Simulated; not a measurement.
# A failed many-body run on MgF2 (Sellaite)

A first try at the G0W0 gap of MgF2 (Sellaite), what the program said, and an input that works.

Main program and level: unnamed code; G0W0 on PBE, plane waves, PAW.

## Step 1: The starting structure

The structure is tetragonal, space group P4_2/mnm (No. 136). Conventional cell: a = 4.625 Å, b = 4.625 Å, c = 3.052 Å, α = 90.00°, β = 90.00°, γ = 90.00°. Nearest to Mg lie 6 F at 1.98 to 2.00 Å. Nearest to F lie 3 Mg at 1.98 to 2.00 Å. Farther neighbours and most contacts between anions are not listed.

The cell and positions come from the Crystallography Open Database and are kept as given unless a step says otherwise. The default PAW set here is soft_2. Its files were made with PBE.

## Step 2: First try

The input, input.yaml:

```yaml
crystal:
  lattice:
    - [4.625, 0.0, 0.0]
    - [0.0, 4.625, 0.0]
    - [0.0, 0.0, 3.052]
  atoms:
    - { symbol: Mg, position: [0.0, 0.0, 0.0] }
    - { symbol: Mg, position: [0.5, 0.5, 0.5] }
    - { symbol: F, position: [0.303, 0.303, 0.0] }
    - { symbol: F, position: [0.197, 0.803, 0.5] }
    - { symbol: F, position: [0.697, 0.697, 0.0] }
    - { symbol: F, position: [0.803, 0.197, 0.5] }
kpoints:
  mp_grid: { grid: [4, 4, 4] }
hamiltonian:
  xc: pbe
scf:
  occupations: { method: fixed }
gw:
  n_empty_bands: 68
  ecut_chi: 5
  qp_bands: [v2, c2]
  qp_kpoints: band_edges
  screening: { model: contour_deformation }
```

Started as:

```bash
$ dft run input.yaml --threads 3 --pin off --max-ram 92160MiB --backend cuda --events-out ev --progress --plain --runs-dir out --devices 1 --max-vram 13GiB
```

Numbers of over 12 decimals in the logs are rounded to 6 here.

The log of the run:

```text
GPUs: using 1 of 1 available (devices: 1).
Engine: dft, x86_64-unknown-linux-gnu
Pseudopotentials: kind: paw
Pseudopotential: Mg, paw, valence charge 10, recommended cutoff 420 eV (normal), Mg.paw
Pseudopotential: F, paw, valence charge 7, recommended cutoff 420 eV (normal), F.paw
Functional definition: PBE
  parameter kappa = 0.804
  parameter beta = 0.066725
  exchange = pbe_x(kappa = kappa, mu = beta*pi^2/3)
  correlation = pbe_c(beta = beta)
device memory: the entry about to start is reckoned to put 0.8 GiB on a device that reports 44.5 GiB free (of which the cap on the GPU budget leaves the run 13.0 GiB)
GPU FFT provider: cuFFT
GPU libraries: cuBLAS 13.8.2, cuFFT 12.4.0, cuSOLVER 12.3.4
Crystal: 6 atoms, lattice volume = 65.284 Å³
Basis set: ecut = 420 eV, 1259 PW (Γ)
Bands: 30, of which v1, the nominal top of the filled ones, is band 24 counted from 1 (23 counted from 0)
Symmetry: 16 space group operations
Space group: P42/mnm (ITA 136), of the structure as read, at distance tolerance 4.0e-5 Å
k-points: 18 of 64
Non-local potential: Mg, projectors of the file, l = 0: 3, l = 1: 2, l = 2: 1
Non-local potential: F, projectors of the file, l = 0: 2, l = 1: 2, l = 2: 1
PAW form: soft (Blöchl's): semilocal exchange-correlation on the pseudo side does not see the compensation charge
PAW one-centre angular grid: Mg, 110 points (default); XC on 64 Gauss nodes
PAW one-centre angular grid: F, 110 points (default); XC on 64 Gauss nodes
Initial density: superposition of atomic densities (neutral atoms: chi_scale 0, normalization atom), corrected by the library's trained network
Initial wavefunctions: pseudopotential atomic-orbital guess
GPU buffer pool allocated for 24576 grid points (all kernels)
GPU transforms: local potential and band sums: pruned to the plane-wave sphere, on 32×32×24
Functional: x = pbe(κ = 0.804, μ = 0.219515), c = pbe(β = 0.066725)
SCF iter   1: F=—  HF=-7091.069299 eV  |F-HF|=—  |Δ(HF+E_count)|=         —  Δρ=6.96e-4  dr2=1.91e-4  ethr=1.77e-3  ⟨swp⟩=4.0  Hψ=2098  notcnv=0  defer=62
preconditioner: auto → Resta (q_TF=auto, 2.592 Å⁻¹)  ε∞=2.7  [insulator: Δε(μ)=7.128 eV  Ē_g=19.744 eV  n_scr=18 (ndim 8)  ℏωp=26.0 eV  f_vac=0.092  ε∞_Penn≈2.7]
SCF iter   2: F=—  HF=-7091.069265 eV  |F-HF|=—  |Δ(HF+E_count)|=   3.36e-5  Δρ=3.91e-4  dr2=7.61e-5  ethr=3.97e-7  ⟨swp⟩=2.1  Hψ=1155  notcnv=0  defer=70
SCF iter   3: F=—  HF=-7091.069437 eV  |F-HF|=—  |Δ(HF+E_count)|=   1.72e-4  Δρ=1.60e-4  dr2=1.36e-5  ethr=1.59e-7  ⟨swp⟩=2.0  Hψ=974  notcnv=0  defer=70
SCF iter   4: F=—  HF=-7091.069436 eV  |F-HF|=—  |Δ(HF+E_count)|=   1.80e-6  Δρ=4.80e-5  dr2=9.21e-7  ethr=2.83e-8  ⟨swp⟩=2.1  Hψ=886  notcnv=0  defer=70
SCF iter   5: F=—  HF=-7091.069436 eV  |F-HF|=—  |Δ(HF+E_count)|=   6.42e-7  Δρ=2.81e-5  dr2=2.92e-7  ethr=1.92e-9  ⟨swp⟩=2.0  Hψ=915  notcnv=0  defer=70
SCF iter   6: F=-7091.069436 eV  HF=-7091.069436 eV  |F-HF|=2.08e-9  |Δ(HF+E_count)|=   2.75e-7  Δρ=5.65e-6  dr2=8.94e-9  ethr=2.08e-10  ⟨swp⟩=7.9  Hψ=2020  notcnv=0
SCF 1 converged in 6 iterations: F = -7091.069436 eV  dr2 = 8.94e-9
[...]
device memory: the entry about to start is reckoned to put 0.8 GiB on a device that reports 42.1 GiB free (of which the cap on the GPU budget leaves the run 13.0 GiB)
NSCF: frozen V_eff on 18 k-points, pencils in batches of 32, up to order 120
[...]
device memory: the entry about to start is reckoned to put 2.0 GiB on a device that reports 42.1 GiB free (of which the cap on the GPU budget leaves the run 13.0 GiB)
NSCF: frozen V_eff on 18 k-points
G₀W₀ screening: q 1/18
[... further progress lines ...]
SCF converged after 6 iterations
Free energy (F): -7091.069436 eV
Harris-Foulkes:  -7091.069436 eV  (|F-HF|=2.08e-9)
Internal energy: -7091.069436 eV  (E = F + TS)
E sigma→0 (E₀):  -7091.069436 eV
Fermi energy:    2.439706 eV
--- Per-component energies (eV) ---
  E_band       = -818.070765
[...]
bands read: the sum over 92 bands ends inside a degenerate multiplet in 1 slot, whose members it reads at an even weight; the widest, k=1: bands 92 to 93 (counted from 1) at 1/2 each
  gw.qp_kpoints: band_edges: 11 of 18 stored k-points solved, in 1 pass; an edge of the gap read off the rows below is read off those points alone
    valence top: of the k-points left out ik 12 came nearest to being solved in a further pass, in band 23 (counted from 1, as in the quasiparticle table): it holds the edge there only if its correction is more favourable than any solved in that band by at least 0.433 eV; those differ by 0.142 eV
    conduction bottom: of the k-points left out ik 12 came nearest to being solved in a further pass, in band 25 (counted from 1, as in the quasiparticle table): it holds the edge there only if its correction is more favourable than any solved in that band by at least 2.894 eV; those differ by 0.915 eV
  `?` marks the rows in doubt; gw_qp.tsv's column doubts and the gw_qp event give each row's grounds
    ik  band        ε_KS         Σx   Σc(E_QP)       V_xc       Z   E_QP_lin       E_QP  E_QP is
     0    23      2.1203   -32.2740     2.8353   -24.3674  0.9147    -3.1094    -2.9509  root ?
     0    24      2.4397   -32.4748     2.9006   -24.4210  0.9140    -2.8823    -2.7134  root ?
     0    25      9.5743    -7.4827    -2.2291   -12.1033  0.9223    11.9878    11.9658  root
     0    26     14.7312    -5.6978    -2.4668   -10.8391  0.9177    17.4396    17.4057  root
     1    23      1.9215   -31.9690     2.8831   -23.9741  0.9138    -3.3570    -3.1904  root ?
     1    24      2.1366   -31.9509     2.9380   -23.8390  0.9130    -3.2132    -3.0373  root ?
     1    25     11.2089    -8.8139    -2.3272   -13.5799  0.9195    13.6729    13.6477  root
     1    26     15.9636    -6.5281    -2.5552   -11.8825  0.9149    18.8036    18.7628  root
     2    23      1.5896   -31.3355     2.9823   -23.1396  0.9118    -3.8104    -3.6240  root ?
     2    24      1.5896   -31.3355     2.9823   -23.1396  0.9118    -3.8104    -3.6240  root ?
     2    25     14.3105    -8.8818    -2.5536   -14.1809  0.9141    17.0955    17.0561  root
     2    26     14.3105    -8.8818    -2.5536   -14.1809  0.9141    17.0955    17.0561  root
     3    23      2.0780   -32.1740     2.8558   -24.2275  0.9143    -3.1748    -3.0127  root ?
     3    24      2.2939   -32.2208     2.9109   -24.1569  0.9136    -3.0301    -2.8591  root ?
     3    25     10.3159    -8.2670    -2.2671   -12.9171  0.9210    12.7217    12.6989  root
     3    26     13.7436    -7.6676    -2.4857   -12.8073  0.9163    16.4320    16.3976  root
     4    23      1.8891   -31.8499     2.9054   -23.8090  0.9133    -3.4173    -3.2464  root ?
     4    24      2.1161   -31.9986     2.9322   -23.8952  0.9131    -3.2301    -3.0551  root ?
     4    25     11.7471    -8.9129    -2.3703   -13.7706  0.9185    14.2617    14.2345  root
     4    26     14.8610    -8.2608    -2.5699   -13.5919  0.9138    17.6628    17.6222  root
     6    23      2.0626   -31.9602     2.9063   -23.9142  0.9134    -3.2480    -3.0770  root ?
     6    24      2.0626   -31.9602     2.9063   -23.9142  0.9134    -3.2480    -3.0770  root ?
     6    25     11.9784    -8.7481    -2.3908   -13.6418  0.9181    14.5095    14.4813  root
     6    26     11.9784    -8.7481    -2.3908   -13.6418  0.9181    14.5095    14.4813  root
     7    23      1.9662   -31.8331     2.9363   -23.7241  0.9129    -3.3830    -3.2065  root ?
     7    24      1.9662   -31.8331     2.9363   -23.7241  0.9129    -3.3830    -3.2065  root ?
     7    25     13.1438    -8.9517    -2.4762   -14.0520  0.9160    15.8012    15.7678  root
     7    26     13.1438    -8.9517    -2.4762   -14.0520  0.9160    15.8012    15.7678  root
[...]
10    24      2.0972   -32.0392     2.9246   -23.9514  0.9133    -3.2395    -3.0659  root ?
[...]
10    26     15.1320    -7.7717    -2.5702   -12.9102  0.9132    17.7356    17.7004  root
    13    23      1.9511   -31.8832     2.9271   -23.7960  0.9131    -3.3833    -3.2090  root ?
    13    24      1.9511   -31.8832     2.9271   -23.7960  0.9131    -3.3833    -3.2090  root ?
    13    25     13.5258    -8.7910    -2.5004   -13.9617  0.9156    16.2314    16.1961  root
    13    26     13.5258    -8.7910    -2.5004   -13.9617  0.9156    16.2314    16.1961  root
    17    23      1.9619   -31.9700     2.9068   -23.9432  0.9135    -3.3267    -3.1581  root ?
    17    24      1.9619   -31.9700     2.9068   -23.9432  0.9135    -3.3267    -3.1581  root ?
    17    25     15.7852    -7.2283    -2.5339   -13.0602  0.9180    19.1376    19.0831  root
    17    26     15.7852    -7.2283    -2.5339   -13.0602  0.9180    19.1376    19.0831  root
```

Run time: 15 s. Hardware: 1 × NVIDIA H100 80GB HBM3 (shared by 6 runs) with 3 threads of AMD EPYC 7R13 (Zen 3), shared host; peak memory 1 GiB.

In the SCF lines HF is the Harris–Foulkes energy and dr2 the Hartree energy of the density residual, in eV; the loop may stop once dr2 is under the threshold and the program's other checks hold. Hψ counts applications of the Hamiltonian.

Q: What is the fault?

The run ended normally, though the input holds a fault or crude settings.

The fault: screening cutoff of a few eV. Such a cutoff keeps only a few plane waves in the dielectric matrix, so local fields and the Coulomb hole are lost.

It printed a gap of 14.68 eV, which is an artefact of the settings.

## Step 3: A better input

Now the one-shot GW correction: screening in the RPA, then the self-energy of the levels asked for.

Edit input.yaml of step 2 so:

```diff
@@ -13,3 +13,3 @@
 kpoints:
-  mp_grid: { grid: [4, 4, 4] }
+  mp_grid: { grid: [4, 4, 6] }
 hamiltonian:
@@ -20,3 +20,3 @@
   n_empty_bands: 68
-  ecut_chi: 5
+  ecut_chi: 60
   qp_bands: [v2, c2]
```

The log of the run:

```text
GPUs: using 1 of 1 available (devices: 1).
[...]
GPU FFT provider: cuFFT
GPU libraries: cuBLAS 13.8.2, cuFFT 12.4.0, cuSOLVER 12.3.4
Crystal: 6 atoms, lattice volume = 65.284 Å³
Basis set: ecut = 420 eV, 1259 PW (Γ)
Bands: 30, of which v1, the nominal top of the filled ones, is band 24 counted from 1 (23 counted from 0)
[... 1 set-up line as in the run before ...]
[...]
k-points: 24 of 96
[...]
GPU buffer pool allocated for 24576 grid points (all kernels)
[...]
SCF iter   1: F=—  HF=-7091.069828 eV  |F-HF|=—  |Δ(HF+E_count)|=         —  Δρ=6.77e-4  dr2=1.87e-4  ethr=1.77e-3  ⟨swp⟩=4.0  Hψ=2965  notcnv=0  defer=83
[...]
SCF iter   6: F=-7091.070335 eV  HF=-7091.070335 eV  |F-HF|=1.42e-9  |Δ(HF+E_count)|=   1.90e-7  Δρ=2.62e-6  dr2=2.54e-9  ethr=1.03e-10  ⟨swp⟩=6.0  Hψ=2846  notcnv=0
SCF 1 converged in 6 iterations: F = -7091.070335 eV  dr2 = 2.54e-9
[...]
0    23      2.1202   -32.2763     5.2477   -24.3674  0.8289    -0.6000    -0.5410  root
     0    24      2.4395   -32.4744     5.3411   -24.4210  0.8276    -0.3351    -0.2727  root
     0    25      9.5742    -7.4917    -3.0419   -12.1034  0.8972    11.1540    11.1440  root
     0    26     14.7310    -5.7051    -3.3157   -10.8392  0.8907    16.5666    16.5495  root
     1    23      2.0289   -32.1382     5.2583   -24.1901  0.8284    -0.7219    -0.6608  root
     1    24      2.3048   -32.2454     5.3379   -24.1658  0.8272    -0.5015    -0.4369  root
     1    25     10.3702    -8.3238    -2.9638   -12.9784  0.8932    12.0729    12.0609  root
     1    26     15.3341    -6.1629    -3.3179   -11.4038  0.8871    17.2774    17.2571  root
[...]
23    23      1.9617   -31.9679     5.2734   -23.9432  0.8278    -0.8547    -0.7896  root
    23    24      1.9617   -31.9679     5.2734   -23.9432  0.8278    -0.8547    -0.7896  root
    23    25     15.7851    -7.2288    -3.5292   -13.0602  0.8883    18.1164    18.0873  root
    23    26     15.7851    -7.2288    -3.5292   -13.0602  0.8883    18.1164    18.0873  root
[key lines of the parts left out:]
SCF converged after 6 iterations
Free energy (F): -7091.070335 eV
Fermi energy:    2.439549 eV
```

It took 8.5 s on 1 × NVIDIA H100 80GB HBM3 (shared by 6 runs) with 3 threads; peak memory 1.1 GiB; 9.5 s of CPU time.

Numbers from this step:

```yaml
bands_summed: 92
rpa_eps_infinity_on_this_mesh_eigenvalues: 1.930, 1.930, 1.960
plane_waves_in_the_screening_matrix: 67
q_points_in_the_mesh: 96
g0w0_gap_on_the_mesh: 11.42 eV
k_of_the_valence_top: 0, 0, 0
k_of_the_conduction_bottom: 0, 0, 0
starting_gap_on_the_mesh: 7.135 eV
z_at_the_valence_top: 0.8276
z_at_the_conduction_bottom: 0.8972
least_direct_g0w0_gap_on_the_computed_points: 11.42 eV
```

The gap on the mesh goes from 7.13 eV to 11.42 eV, a correction of +4.28 eV. Between the two edge states, bare exchange in place of the xc potential would open the gap by 12.67 eV, and correlation takes back 8.38 eV.

## Step 4: Outcome

```yaml
first_try: converged after 15 s
better_run: G0W0 gap on the mesh 11.42 eV (4×4×6 mesh, 68 empty bands, screening to 60 eV)
```

What this shows: The second run differs in: mesh and screening cutoff (eV). Bands and cutoff are finite, so the gap is not at the basis limit. The miss can reach some tenths of an eV and take either sign; the mesh is an error of its own.

[Paths, hosts, dates, memory and timing lines, banners, echoed tables and standing remarks are left out of the program output.]

[Logs are printed without paths, hosts, clocks, repeated set-up lines and the standing remarks that a program may print on its own settings, such as how far it seeks lower states.]

[Runs of the session that timed out or met a known fault of the program may be left out.]

[Cells called generated may have been cut or substituted from an entry of the Crystallography Open Database or the Materials Project.]

[Hosts, paths, dates, database ids (printed as entryN), source tags and the programs' standing remarks are cut or masked in the printed files.]
